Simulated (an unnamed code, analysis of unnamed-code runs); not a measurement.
# Vibrations at C_N in AlN (P6_3mc)

Which modes are local to C_N in AlN (P6_3mc), and how do they shift with mass?

Program: the unnamed code. Level of theory: plane-wave PAW DFT, PBE; finite-displacement force constants among the atoms nearest to a defect, the others at rest; PAW set soft_1. Results are calculated unless marked as measured.

### Step 1. Set-up

The cell holds 72 atoms: 36 Al, 35 N and 1 C. Cell: a = 9.389 Å, b = 9.389 Å, c = 10.035 Å, α = 90.0°, β = 90.0°, γ = 120.0°. It derives from AlN (space group P6_3mc). Nearest the centre at fractional (0.556, 0.444, 0.440): C35 at 0.03 Å, Al33 at 1.89 Å, Al26 at 1.90 Å, Al58 at 1.90 Å, Al34 at 1.90 Å, Al37 at 3.03 Å, N28 at 3.13 Å, N60 at 3.13 Å. The cell carries charge −1.

Coordinates:

```xyz
72
Lattice="9.3893 0.0000 0.0000 -4.6946 8.1313 0.0000 0.0000 0.0000 10.0348" Properties=species:S:1:pos:R:3 pbc="T T T"
Al    1.5747    0.9087    2.5102
Al    0.0090    1.8136    5.0056
N     1.5573    0.8801    4.4261
N    -0.0015    1.8075    1.9227
Al    1.5627    0.9001    7.5263
Al   -0.0020    1.8072   10.0384
N     1.5547    0.9007    9.4431
N    -0.0007    1.8080    6.9324
Al    0.0080    3.6219    2.5103
Al   -1.5662    4.5186    5.0155
N    -0.0256    3.6212    4.4261
N    -1.5661    4.5192    1.9164
Al   -0.0054    3.6159    7.5263
Al   -1.5661    4.5164   10.0379
N    -0.0090    3.6086    9.4431
N    -1.5662    4.5205    6.9394
Al   -1.5661    6.3252    2.5089
Al   -3.1307    7.2286    5.0155
N    -1.5661    6.3252    4.4289
N    -3.1301    7.2282    1.9165
Al   -1.5662    6.3252    7.5251
Al   -3.1326    7.2296   10.0379
N    -1.5662    6.3252    9.4455
N    -3.1291    7.2276    6.9392
Al    4.6828    0.9086    2.5102
Al    3.1286    1.8090    5.0194
N     4.7000    0.8800    4.4261
N     3.1288    1.7957    1.8775
Al    4.6945    0.9001    7.5263
Al    3.1287    1.8129   10.0090
N     4.7026    0.9006    9.4430
N     3.1286    1.7753    6.9637
Al    3.1286    3.6148    2.5287
Al    1.5646    4.5176    5.0194
C     3.1285    3.6148    4.4532
N     1.5532    4.5242    1.8775
Al    3.1285    3.6148    7.4525
Al    1.5680    4.5156   10.0090
N     3.1286    3.6148    9.4041
N     1.5354    4.5344    6.9638
Al    1.5620    6.3135    2.5102
Al   -0.0015    7.2285    5.0155
N     1.5458    6.3428    4.4262
N    -0.0021    7.2280    1.9164
Al    1.5604    6.3281    7.5263
Al    0.0003    7.2296   10.0378
N     1.5650    6.3348    9.4430
N    -0.0033    7.2275    6.9393
Al    7.8232    0.9042    2.5178
Al    6.2481    1.8137    5.0056
N     7.8231    0.9042    4.4325
N     6.2588    1.8076    1.9226
Al    7.8232    0.9043    7.5163
Al    6.2592    1.8073   10.0383
N     7.8232    0.9042    9.4426
N     6.2578    1.8082    6.9325
Al    6.2492    3.6220    2.5102
Al    4.6924    4.5177    5.0194
N     6.2825    3.6213    4.4261
N     4.7041    4.5244    1.8776
Al    6.2624    3.6160    7.5263
Al    4.6890    4.5158   10.0090
N     6.2660    3.6088    9.4431
N     4.7216    4.5346    6.9636
Al    4.6951    6.3137    2.5103
Al    3.1284    7.2168    5.0056
N     4.7112    6.3431    4.4261
N     3.1285    7.2290    1.9227
Al    4.6965    6.3282    7.5263
Al    3.1285    7.2296   10.0384
N     4.6920    6.3350    9.4431
N     3.1284    7.2280    6.9324
```

The cell's shortest repeat is 9.4 Å.

### Step 2. Vibrational modes, charge −1

Displacing only the atoms next to the defect is far cheaper than the whole cell and serves for modes that stay there; each atom costs up to six self-consistent solves.

The 17 atoms nearest to the defect's light atom are displaced in turn, the others stay at rest.

The choice cuts a shell of neighbours at 3.15 Å, so modes on the outermost atoms depend on the cut, which can also split degenerate modes.

The input, phon.qm1/input.yaml:

```yaml
crystal:
  lattice:
    - [9.38927087, 9.0e-08, 0.0]
    - [-4.69463551, 8.13134706, 0.0]
    - [0.0, 0.0, 10.03480661]
  atoms:
    - { symbol: Al, position: [0.22358981905, 0.11175145193, 0.25014938609] }
    - { symbol: Al, position: [0.1124773847, 0.22303844095, 0.4988197205] }
    - { symbol: "N", position: [0.21998265401, 0.10823696977, 0.44107408328] }
    - { symbol: "N", position: [0.11098299703, 0.22228351697, 0.19160058848] }
    - { symbol: Al, position: [0.22178837261, 0.11069986342, 0.75001910401] }
    - { symbol: Al, position: [0.11090979375, 0.22225579457, 1.00035419558] }
    - { symbol: "N", position: [0.22096173115, 0.11076680087, 0.94103041846] }
    - { symbol: "N", position: [0.11110288176, 0.22235158624, 0.69083967386] }
    - { symbol: Al, position: [0.22356245646, 0.4454238087, 0.25015482625] }
    - { symbol: Al, position: [0.11104376008, 0.55569659053, 0.49981482853] }
    - { symbol: "N", position: [0.21994065819, 0.44534128412, 0.44107441482] }
    - { symbol: "N", position: [0.11109902595, 0.5557809765, 0.19097422773] }
    - { symbol: Al, position: [0.22176537567, 0.4446883554, 0.75002390329] }
    - { symbol: Al, position: [0.11091803413, 0.55543605565, 1.00030401389] }
    - { symbol: "N", position: [0.22093386144, 0.44379283596, 0.94103554016] }
    - { symbol: "N", position: [0.11116386303, 0.55593400681, 0.69153002882] }
    - { symbol: Al, position: [0.2221396939, 0.77787394829, 0.25002167607] }
    - { symbol: Al, position: [0.111055657, 0.88898039235, 0.49981067971] }
    - { symbol: "N", position: [0.22213763113, 0.77787834323, 0.44135352324] }
    - { symbol: "N", position: [0.11109913778, 0.88893082449, 0.19098369291] }
    - { symbol: Al, position: [0.22213418362, 0.77788069289, 0.74990140651] }
    - { symbol: Al, position: [0.1109219089, 0.88910760603, 1.00030598868] }
    - { symbol: "N", position: [0.22213885962, 0.77788246715, 0.94126899212] }
    - { symbol: "N", position: [0.11116935524, 0.88885949988, 0.69151596774] }
    - { symbol: Al, position: [0.55460586512, 0.11173955451, 0.25015097623] }
    - { symbol: Al, position: [0.44444732435, 0.22246935248, 0.50019430948] }
    - { symbol: "N", position: [0.55468241538, 0.10821832441, 0.44107588261] }
    - { symbol: "N", position: [0.44364852477, 0.22083144589, 0.18709867656] }
    - { symbol: Al, position: [0.55532754746, 0.11069017118, 0.75001668866] }
    - { symbol: Al, position: [0.44469557782, 0.2229559547, 0.9974239302] }
    - { symbol: "N", position: [0.55622811298, 0.1107571737, 0.94102717189] }
    - { symbol: "N", position: [0.44238023211, 0.21833079198, 0.6939517428] }
    - { symbol: Al, position: [0.55548789578, 0.44454677494, 0.25199592568] }
    - { symbol: Al, position: [0.44442039665, 0.55557381426, 0.50019978521] }
    - { symbol: C, position: [0.55547131426, 0.44455055394, 0.44377395925] }
    - { symbol: "N", position: [0.44361321247, 0.55638629843, 0.18710091277] }
    - { symbol: Al, position: [0.55547828272, 0.44454927924, 0.74266117101] }
    - { symbol: Al, position: [0.44466986152, 0.55533101614, 0.99742421372] }
    - { symbol: "N", position: [0.55548675322, 0.44455370882, 0.93714448754] }
    - { symbol: "N", position: [0.44234917516, 0.55764769752, 0.6939605462] }
    - { symbol: Al, position: [0.55457456473, 0.7764361199, 0.25015303594] }
    - { symbol: Al, position: [0.44431993977, 0.88896467265, 0.49981036671] }
    - { symbol: "N", position: [0.55465205076, 0.78004419514, 0.44108034401] }
    - { symbol: "N", position: [0.44423277106, 0.88891172821, 0.19097414635] }
    - { symbol: Al, position: [0.55530250141, 0.77823380141, 0.75002440851] }
    - { symbol: Al, position: [0.44458254846, 0.8891012228, 1.00030309292] }
    - { symbol: "N", position: [0.55620878479, 0.77906513098, 0.94102948075] }
    - { symbol: "N", position: [0.44407469843, 0.88884462314, 0.69152657566] }
    - { symbol: Al, position: [0.88881068959, 0.11120493236, 0.25090619813] }
    - { symbol: Al, position: [0.77697703136, 0.22305207628, 0.49882607602] }
    - { symbol: "N", position: [0.88880036387, 0.11120181557, 0.4417137489] }
    - { symbol: "N", position: [0.77774096081, 0.222297521, 0.19158852523] }
    - { symbol: Al, position: [0.88880779845, 0.11120652357, 0.74902758493] }
    - { symbol: Al, position: [0.7777613467, 0.22226261268, 1.00034690785] }
    - { symbol: "N", position: [0.8888058906, 0.11120296357, 0.94098896356] }
    - { symbol: "N", position: [0.7776661491, 0.22237032962, 0.69084280996] }
    - { symbol: Al, position: [0.88828560458, 0.44543264991, 0.25014803459] }
    - { symbol: Al, position: [0.77755468161, 0.5555936521, 0.50019635926] }
    - { symbol: "N", position: [0.89179114929, 0.44535221482, 0.44106984535] }
    - { symbol: "N", position: [0.77921069075, 0.55641183649, 0.18710552107] }
    - { symbol: Al, position: [0.8893273436, 0.44470415221, 0.75002138666] }
    - { symbol: Al, position: [0.77707873196, 0.55535422489, 0.99743041364] }
    - { symbol: "N", position: [0.88926038936, 0.44380751072, 0.94103223286] }
    - { symbol: "N", position: [0.78169935896, 0.55766315767, 0.69394539127] }
    - { symbol: Al, position: [0.8882786009, 0.77646025905, 0.25015501925] }
    - { symbol: Al, position: [0.77695791596, 0.88753026659, 0.49882488854] }
    - { symbol: "N", position: [0.89180300504, 0.78007801914, 0.44107758349] }
    - { symbol: "N", position: [0.77771166174, 0.88903292929, 0.19160024733] }
    - { symbol: Al, position: [0.88932712705, 0.77825153094, 0.75001570821] }
    - { symbol: Al, position: [0.77774815205, 0.88910601668, 1.00035404829] }
    - { symbol: "N", position: [0.88926250879, 0.7790846236, 0.94103173678] }
    - { symbol: "N", position: [0.77763748157, 0.88890644933, 0.69083653192] }
  host:
    repeats: [3, 3, 2]
    atoms:
      - { symbol: Al, position: [0.66666667, 0.33333333, 0.49923537] }
      - { symbol: Al, position: [0.33333333, 0.66666667, 0.99923537] }
      - { symbol: "N", position: [0.66666667, 0.33333333, 0.88076463] }
      - { symbol: "N", position: [0.33333333, 0.66666667, 0.38076463] }
total_charge: -1
basis:
  ecutwfc: 420
  xc_grid: 2
hamiltonian:
  xc: pbe
  pseudopotentials: { kind: paw, paw: { folder: soft_1 } }
kpoints:
  mp_grid: { grid: [1, 1, 1] }
scf:
  occupations: { method: fermi_dirac, width: 0.01 }
  max_iter: 80
output: {}
checkpoint:
  read: "../qm1.relax_smeared.run"
  write: "../phon.qm1.run"
  compress: false
  write_wavefunctions: false
  write_every: 100000
phonons:
  supercell: [1, 1, 1]
  displaced_sites: [2, 10, 25, 27, 31, 32, 33, 34, 35, 36, 39, 42, 57, 58, 59, 63, 66]
```

Run with:

```bash
> dft run input.yaml --threads 4 --pin off --max-ram 7536MiB --backend cpu --events-out ev --progress --plain --runs-dir out
```

Numbers of over 12 decimals in the logs are rounded to 6 here.

What it wrote:

```text
[... repeated set-up lines and file paths are left out, and long positions are rounded to six places ...]
Engine: dft, aarch64-unknown-linux-gnu
Pseudopotentials: kind: paw
Pseudopotential: Al, paw, valence charge 3, recommended cutoff 420 eV (normal), soft_1/Al.paw
Pseudopotential: N, paw, valence charge 5, recommended cutoff 420 eV (normal), soft_1/N.paw
Pseudopotential: C, paw, valence charge 4, recommended cutoff 420 eV (normal), soft_1/C.paw
Functional definition: PBE
  parameter kappa = 0.804
  parameter beta = 0.066725
  exchange = pbe_x(kappa = kappa, mu = beta*pi^2/3)
  correlation = pbe_c(beta = beta)
Crystal: 72 atoms, lattice volume = 766.132 Å³
Basis set: ecut = 420 eV, 14913 PW (Γ), exchange–correlation on 128×128×144 points (8 copies of the dense FFT grid, shifted against one another)
Bands: 216, of which v1, the nominal top of the filled ones, is band 144 counted from 1 (143 counted from 0)
Symmetry: 1 space group operations
k-points: 1
Non-local potential: Al, projectors of the file, l = 0: 2, l = 1: 2, l = 2: 1
Non-local potential: N, projectors of the file, l = 0: 2, l = 1: 2, l = 2: 1
Non-local potential: C, projectors of the file, l = 0: 2, l = 1: 2, l = 2: 1
PAW form: soft (Blöchl's): semilocal exchange-correlation on the pseudo side does not see the compensation charge
PAW one-centre angular grid: Al, 110 points (default); XC on 64 Gauss nodes
PAW one-centre angular grid: N, 110 points (default); XC on 64 Gauss nodes
PAW one-centre angular grid: C, 110 points (default); XC on 64 Gauss nodes
Initial density: read from a saved state, or passed on in memory by an earlier SCF of this step, an earlier step, the calling program or the single point that the run made first
Stability of the state it starts from, as read at its close in the unpolarized treatment: not read negative (Ritz values of 1 − χ₀K, real part plus size of imaginary part, from 1.1 to 1.8, by its mixing steps under no symmetry)
Initial wavefunctions: those read from a saved state, or passed on in memory by an earlier step or the calling program
Functional: x = pbe(κ = 0.804, μ = 0.219515), c = pbe(β = 0.066725)
iter 1 solved again at ethr=6.83e-12 eV; its pass at ethr=3.10e-3 eV (dr2=1.97e-8 eV) is discarded
SCF iter   1: F=—  HF=-33124.434581 eV  |F-HF|=—  |Δ(HF+E_count)|=         —  Δρ=1.68e-6  dr2=2.00e-8  ethr=6.83e-12  ⟨swp⟩=1.0  Hψ=602  notcnv=0
preconditioner: auto → Resta (q_TF=auto, 2.318 Å⁻¹)  ε∞=4.1  [insulator: Δε(μ)=3.297 eV  Ē_g=12.886 eV  σ=0.010 eV  W_gap=1.00  n_scr=156 (ndim 8)  ℏωp=22.8 eV  f_vac=0.000  D(μ)=0.00/eV (n_scr^D=0)  ε∞_Penn≈4.1]
SCF iter   2: F=—  HF=-33124.434581 eV  |F-HF|=—  |Δ(HF+E_count)|=   1.46e-9  Δρ=6.27e-7  dr2=2.97e-9  ethr=6.83e-12  ⟨swp⟩=2.0  Hψ=304  notcnv=0
SCF iter   3: F=—  HF=-33124.434581 eV  |F-HF|=—  |Δ(HF+E_count)|=  9.24e-10  Δρ=3.70e-7  dr2=1.15e-9  ethr=1.03e-12  ⟨swp⟩=1.0  Hψ=216  notcnv=0
SCF iter   4: F=-33124.434581 eV  HF=-33124.434581 eV  |F-HF|=2.18e-11  |Δ(HF+E_count)|=  6.62e-10  Δρ=9.10e-8  dr2=5.56e-11  ethr=1.00e-12  ⟨swp⟩=3.0  Hψ=690  notcnv=0
SCF 1 converged in 4 iterations: F = -33124.434581 eV  dr2 = 5.56e-11
[...]
SCF 2 converged in 8 iterations: F = -33124.434516 eV  dr2 = 3.88e-12
[...]
SCF 3 converged in 10 iterations: F = -33124.434515 eV  dr2 = 2.18e-14
[...]
SCF 4 converged in 8 iterations: F = -33124.434519 eV  dr2 = 4.17e-12
[...]
SCF 5 converged in 10 iterations: F = -33124.434518 eV  dr2 = 2.47e-14
[...]
SCF 6 converged in 8 iterations: F = -33124.434524 eV  dr2 = 5.47e-12
[...]
SCF 7 converged in 10 iterations: F = -33124.434526 eV  dr2 = 1.75e-14
[...]
SCF 8 converged in 8 iterations: F = -33124.434517 eV  dr2 = 3.84e-12
[...]
SCF 9 converged in 10 iterations: F = -33124.434526 eV  dr2 = 2.11e-14
[...]
SCF 10 converged in 8 iterations: F = -33124.434509 eV  dr2 = 3.49e-12
[...]
SCF 11 converged in 10 iterations: F = -33124.434517 eV  dr2 = 2.41e-14
[...]
SCF 12 converged in 8 iterations: F = -33124.434522 eV  dr2 = 4.88e-12
[...]
SCF 13 converged in 10 iterations: F = -33124.434528 eV  dr2 = 1.82e-14
[...]
SCF 14 converged in 8 iterations: F = -33124.434517 eV  dr2 = 4.48e-12
[...]
SCF 99 converged in 10 iterations: F = -33124.434514 eV  dr2 = 2.48e-14
[...]
SCF 100 converged in 8 iterations: F = -33124.434519 eV  dr2 = 6.03e-12
[...]
SCF 101 converged in 10 iterations: F = -33124.434521 eV  dr2 = 2.21e-14
[...]
SCF 102 converged in 8 iterations: F = -33124.434522 eV  dr2 = 4.76e-12
[...]
SCF 103 converged in 10 iterations: F = -33124.434528 eV  dr2 = 1.79e-14
SCF converged after 4 iterations
Free energy (F): -33124.434581 eV
Harris-Foulkes:  -33124.434581 eV  (|F-HF|=2.18e-11)
Internal energy: -33124.434581 eV  (E = F + TS)
E sigma→0 (E₀):  -33124.434581 eV
Fermi energy:    9.420442 eV
--- Per-component energies (eV) ---
  E_band       = 530.787352
  E_kinetic    = 5604.973970
  E_local      = -7554.744755  (includes V_loc(G=0)·N_el)
  E_nonlocal   = 1586.518409
  E_hartree    = 2793.849531
  E_xc         = -3557.858478
  E_vxc        = -3840.072289  (∫ρ·V_xc dr)
  E_paw        = -21493.920440  (= ΣΔE_a)
  E_vpaw       = -853.617048  (= ΣTr[D̂ρ^β])
  E_aug_tail   = 0.030367  (compensation charges beyond the density's cutoff)
  E_ewald      = -10503.283184
  E_smearing   = -0.000000  (= −TS)
  E_closure    = 0.000000  (closes the sum)
  E_deformation_potential = -16.870478  (in the stress; not in F)
  Σ components = -33124.434581   (vs F -33124.434581, Δ=0.00e0)
--- Forces (eV/Å), atoms counted from 1 ---
  atom   1  Al     0.00022612     0.00121501     0.00335918
  atom   2  Al     0.00007284     0.00031567    -0.00118917
  [... 23 atoms left out ...]
  atom  26  Al     0.00052201     0.00032895    -0.00314230
  [... 1 atom left out ...]
  atom  28  N     -0.00138688    -0.00270926    -0.00277126
  [... 3 atoms left out ...]
  atom  32  N     -0.00077050    -0.00078969     0.00136487
  atom  33  Al     0.00005085    -0.00008149     0.00528933
  atom  34  Al    -0.00031660     0.00005606    -0.00300458
  atom  35  C      0.00112712    -0.00016836     0.00192352
  atom  36  N     -0.00217852     0.00147188    -0.00318851
  atom  37  Al     0.00007771     0.00027355    -0.00163821
  [... 20 atoms left out ...]
  atom  58  Al     0.00001527    -0.00017754    -0.00409951
  [... 1 atom left out ...]
  atom  60  N      0.00110582     0.00078238    -0.00327549
  [... 12 atoms left out ...]
  max |Σ_I F_I| component: 9.67e-5 eV/Å
--- Band table (eV) ---
  k-point 0: bands = ["-8.0972", "-7.2512", "-7.2078", "-6.9558", [... 208 left out ...] "17.2352", "17.2354", "17.4948", "17.9285"]
--- Phonons: 102 displaced members + reference (amplitude 0.0025 Å, Σ member SCF iterations 920) ---
  symmetry images taken by strict's conditions (phonons.symmetry_images: auto; settled by no image being taken that strict refuses)
  force constants formed among 17 of 72 sites (N 2, N 10, Al 25, N 27, N 31, Al 32, Al 33, C 34, N 35, Al 36, N 39, N 42, Al 57, N 58, N 59, N 63, N 66); the other 55 at rest. The modes move the named sites alone.
  the frequencies, the zero-point energy and the sums are of the block with the acoustic sum rule laid on its rows. Row sums over every site: 1.5e-3 eV/Å² at the most
  transpose residual: 8.2e-5 eV/Å²
  largest component of a force at the reference: 5.3e-3 eV/Å on a named site, 4.3e-3 eV/Å on a site at rest
  frequencies among the named sites at Γ of the cell (cm⁻¹): 260.09 273.09 282.43 291.39 298.39 303.72 342.24 358.25 360.53 377.70 394.98 399.25 404.80 418.84 491.14 559.20 563.17 569.33 579.75 586.69 587.63 588.43 592.65 598.81 605.13 610.75 611.76 613.59 [...]
  unstable modes among the named sites: 0
  frequencies as built, with no sum rule (cm⁻¹): 260.09 273.09 282.42 291.38 298.39 303.72 342.24 358.25 360.52 377.70 394.98 399.25 404.80 418.84 491.14 559.20 563.17 569.32 579.74 586.69 587.63 588.43 592.65 598.81 605.13 610.75 611.75 613.59 616.41 617.63 [...]
  zero-point energy: 1.769751 eV/cell   skipped modes (ω ≤ 0): 0
  not written: the harmonic force-constant file, the file of eigenvectors (these modes' are written with the force constants), the density of states and the dispersion, which are of every site
```

Wall time 6.6 min (4 threads of Arm Neoverse V1, shared host); peak memory 0.92 GiB; 25 min of CPU time.

Frequencies (cm⁻¹): 260, 273, 282, 291, 298, 304, 342, 358, 361, 378, 395, 399, 405, 419, 491, 559, 563, 569, 580, 587, 588, 588, 593, 599, 605, 611, 612, 614, 616, 618, 627, 628, 634, 640, 643, 644, 649, 652, 659, 664, 670, 674, 674, 676, 681, 684, 688, 751, 774, 839, 840.

The highest modes, neighbours within 0.3 cm⁻¹ together, with the atoms that hold the largest share of the mass-weighted motion:

```
mode (cm⁻¹)  modes   mostly on  share
        840      1         C35   0.77
        839      1         C35   0.77
        774      1         C35   0.70
        751      1   9 N atoms   0.74
        688      1   7 N atoms   0.87
        684      1  10 N atoms   0.92
        681      1   8 N atoms   0.91
        676      1   4 N atoms   0.69
        674      1   5 N atoms   0.72
        674      1   7 N atoms   0.87
        670      1   8 N atoms   0.92
        664      1  10 N atoms   0.91
```

Displacements in the mode at 840 cm⁻¹, the longest set to 1:

```
atom      x      y      z
 C35  -0.55  -0.84   0.00
Al58   0.18   0.12   0.06
Al26   0.01   0.20  -0.05
  N3   0.03   0.10  -0.01
 N67   0.06   0.08   0.01
 N11   0.09  -0.05  -0.01
 N43  -0.09   0.05   0.01
 N60   0.01  -0.02  -0.07
```

The same force constants with one atom's mass changed (harmonic; one of equivalent atoms and modes; a selection: the three modes with most weight on each atom were tried, and rows pass where the shift fits the atom's share).

```
atom  mass (u)  new mass (u)  mode (cm⁻¹)  with the new mass (cm⁻¹)  old over new
 C35    12.011        13.003          840                       815         1.031
 C35    12.011        13.003          838                       814         1.031
 C35    12.011        13.003          774                       755         1.024
 C35    12.011        14.003          840                       793         1.059
 C35    12.011        14.003          774                       732         1.056
```

### Step 3. What came out

| Quantity | Value |
| --- | --- |
| atoms displaced | 17 |
| highest modes | 840, 839, 774, 751 cm⁻¹ |
| highest mode lies on | C35, share 0.77 |

What this shows: The highest mode among the displaced atoms lies at 840 cm⁻¹, with a share of 0.77 on C35. No mode lies more than 3 % above the host's highest zone-centre mode (882 cm⁻¹, from a linear-response run of the host's unit cell, which may be at another functional or a lower cutoff, so it is good to some per cent); those near or below it would mix with host modes that the held atoms shut out, so they aren't local modes for certain. In the relaxed cell the nearest neighbours of C35 are Al34 at 1.89 Å, Al26 at 1.89 Å and Al58 at 1.89 Å. Limits: harmonic modes at zero temperature, the far atoms held, one cell of 72 atoms sampled at the zone centre, and PBE's own bond lengths, which move frequencies by a few per cent.

[Logs are printed without paths, hosts, clocks, repeated set-up lines and the standing remarks that a program may print on its own settings, such as how far it seeks lower states.]

[Hosts, paths, dates, database ids (printed as entryN), source tags and the programs' standing remarks are cut or masked in the printed files.]

[For some hosts the program warned that the k-mesh of the response run may be too coarse for force constants and the static dielectric constant; such warnings are not shown here.]
